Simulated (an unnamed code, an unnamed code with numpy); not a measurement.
# BeS: doping and the phonons, part 3 of 3

Wanted: phonon shifts of BeS against carrier density. The cell was relaxed beforehand at this level; its volume lies 3.3 % under that of the starting entry.

unnamed code; DFT LDA, scalar-relativistic, plane waves, PAW.

So far, highest frequency (cm⁻¹): step 4 (phonons, charge -0.3 e/cell) 548; step 12 (charge 0.04 e/cell) 661. The relaxed cell has a = 4.796 Å (conventional setting).

The database entry behind the starting cell differs from later determinations by our own check (0.1 to 0.3 % short, probably kX units), so it need not match the best structure at ambient conditions.

## 16. Phonons, charge 0.3 e/cell

Contents of input.yaml:

```yaml
crystal:
  lattice:
    - [0.0, 2.3982014393, 2.3982014393]
    - [2.3982014393, 0.0, 2.3982014393]
    - [2.3982014393, 2.3982014393, 0.0]
  atoms:
    - { symbol: Be, position: [0.0, 0.0, 0.0] }
    - { symbol: S, position: [0.75, 0.75, 0.75] }
total_charge: 0.3
kpoints:
  mp_grid: { grid: [12, 12, 12] }
hamiltonian:
  xc: lda
scf:
  occupations: { method: fermi_dirac, width: 0.026 }
  n_extra_bands: 8
output:
  eigenvalues: true
phonons:
  method: dfpt
  qmesh: [2, 2, 2]
  temperatures: { t_max: 1000, t_step: 50 }
  qpath:
    path:
      - [[0.0, 0.0, 0.0], [-0.5, -0.5, 0.0], [-0.375, -0.375, 0.25]]
      - [[-0.375, 0.0, 0.375], [0.0, 0.0, 0.0], [0.0, 0.0, 0.5], [-0.5, -0.25, 0.25], [-0.5, -0.5, 0.0]]
    npoints: 10
```

Started as:

```sh
$ dft run input.yaml --threads 4 --pin off --max-ram 8192MiB --backend cpu --events-out ev --progress --plain --runs-dir out
```

Numbers of over 12 decimals in the logs are rounded to 6 here.

Output:

```text
[...]
Crystal: 2 atoms, lattice volume = 27.586 Å³
Basis set: ecut = 420 eV, 537 PW (Γ), exchange–correlation on 48×48×48 points (8 copies of the dense FFT grid, shifted against one another)
Bands: 12, of which v1, the nominal top of the filled ones, is band 4 counted from 1 (3 counted from 0)
Symmetry: 24 space group operations
k-points: 72 of 1728 (time reversal used)
[...]
k-point 71: bands = [-6.1548, 1.1437, 1.4279, 1.9711, 11.9487, 13.5015, 13.9969, 14.4781, ... 4 higher]
[...]
ASR residual: 2.097e-5 → 0.000e0 eV/Å²; symmetrization residual: 6.134e-8 eV/Å²
  ASR residual per site (eV/Å²): 2.10e-5 1.71e-5
  Γ frequencies (cm⁻¹): 0.00 0.00 0.00 517.47 517.47 517.47
--- Phonons (arbitrary-q DFPT): 3 irreducible q on the 2×2×2 mesh ---
[...]
interpolated dispersion: 62 rows × 6 modes
[...]
[key lines of the parts left out:]
SCF converged after 7 iterations
Free energy (F): -961.527272 eV
Fermi energy:    4.704594 eV
```

Run time: 8 s. Hardware: 4 threads of Arm Neoverse V2, shared host; peak memory 0.59 GiB.

No LO-TO term. The phonon branches at the labelled points (cm⁻¹):

```
    point  branch 1  branch 2  branch 3  branch 4  branch 5  branch 6
        Γ         0         0         0       518       518       518
  halfway       146       146       244       511       511       525
        X       206       206       346       543       543       569
  halfway       202       215       339       537       538       566
        U       189       230       323       521       524       558
jump to K       189       230       323       521       524       558
  halfway       112       164       248       494       501       519
        Γ         0         0         0       518       518       518
  halfway       101       101       226       496       496       518
        L       143       143       308       473       473       526
  halfway       170       208       308       497       500       542
        W       215       221       319       518       530       558
  halfway       210       212       334       531       537       563
        X       206       206       346       543       543       569
```

The phonon branches as a text plot (rows in cm⁻¹):

```
    557 |        ***********                           **********
    533 |      ************ ****              *********  ********
    510 |********         ********************        ******
    486 |                    ****           ****   ****
    462 |                                       ***
    439 |
    415 |
    391 |
    367 |
    344 |           *****                                     ***
    320 |        ***     ***                          ********
    296 |                   ***                *******
    273 |       *              *              *
    249 |      *                *            *
    225 |              ******    *          *          *******
    202 |    **   ********   ***                     ** **  *****
    178 |       **        **      **       *        * **
    154 |   *  *            *** *         *      *****
    130 |    **                * *            ***
    107 |  *                    * ***    *  **
     83 |   *                    *         *
     59 | **                      ****  * *
     36 | *                         **   *
     12 |*                           ****
         Γ           X  U|K            Γ         L        W     X
```

Between step 4 and this run (charge 0.3 e/cell) the value for the highest frequency moves from 548 cm⁻¹ to 568 cm⁻¹ (+4 %).

## 17. The series

This step: DFT LDA, scalar-relativistic, plane waves, PAW (unnamed code with numpy post-processing).

At the cell of the ground state; adiabatic phonons, no LO-TO term. Series, by row:

```
cell charge x on a uniform background (positive: holes) (e/cell)  carriers (cm^-3)  pressure change (GPa)  gap between the band sets (eV)  Fermi level - valence top (eV)  largest force component (eV/Å)  highest Γ mode (cm⁻¹)  lowest optical Γ mode (cm⁻¹)  lowest mode off Γ (cm⁻¹)
                                                            -0.3           1.09e22                 -4.804                           2.744                            4.22                               0                  548.3                         548.3                     156.9
                                                           -0.12           4.35e21                 -2.171                           2.792                           3.654                               0                  574.7                         574.7                     163.1
                                                           -0.04           1.45e21                 -0.802                           2.814                           3.382                               0                  587.3                         587.3                     163.7
                                                               0                 0                 -0.005                           2.825                               -                               0                  592.9                         592.9                     162.4
                                                            0.04           1.45e21                  0.381                           2.868                         -0.2367                               0                    563                           563                     161.4
                                                            0.12           4.35e21                  1.295                           2.952                         -0.4358                               0                  503.6                         503.6                       157
                                                             0.3           1.09e22                  3.646                           3.139                         -0.6997                               0                  517.5                         517.5                     143.4
```

The frequency by cell charge x on a uniform background (positive: holes):

```
cell charge x on a uniform background (positive: holes) (e/cell)  highest Γ mode (cm⁻¹)  lowest optical Γ mode (cm⁻¹)  lowest mode off Γ (cm⁻¹)
                                                          -0.300                    548                           548                       157
                                                          -0.120                    575                           575                       163
                                                          -0.040                    587                           587                       164
                                                           0.000                    593                           593                       162
                                                           0.040                    563                           563                       161
                                                           0.120                    504                           504                       157
                                                           0.300                    518                           518                       143
```

## 18. Results

| Quantity | Value |
| --- | --- |
| cell charge x on a uniform background (positive: holes) (e/cell), first and last | -0.3 and 0.3 |
| pressure change (GPa), first and last | -4.804 and 3.646 |
| gap between the band sets (eV), first and last | 2.744 and 3.139 |
| Fermi level - valence top (eV), first and last | 4.220 and -0.6997 |
| highest Γ mode (cm⁻¹), first and last | 548.3 and 517.5 |
| lowest optical Γ mode (cm⁻¹), first and last | 548.3 and 517.5 |
| lowest mode off Γ (cm⁻¹), first and last | 156.9 and 143.4 |

In words: With electrons at 1.1e22 cm⁻³ the highest zone-centre frequency falls by 7.5 %. With holes at 1.1e22 cm⁻³ the highest zone-centre frequency falls by 12.7 %. The highest zone-centre frequency goes from 593 to 518 cm⁻¹ at the last point. The lowest frequency off the zone centre on the q-mesh goes from 162 to 143 cm⁻¹ at the last point. Frequencies are ranked by size, not followed by pattern, so where modes cross a single mode can soften far more than these figures show. The ions stay at the places of the neutral crystal. The added charge is neutralised by a uniform background, so no dopant atoms are present, and the pressure of such a cell depends on that convention.

[Launcher and loader lines and one remark on files are left out of these logs.]

[Logs are printed without paths, hosts, clocks, repeated set-up lines and the standing remarks that a program may print on its own settings, such as how far it seeks lower states.]

[Hosts, paths, dates, database ids (printed as entryN), source tags and the programs' standing remarks are cut or masked in the printed files.]
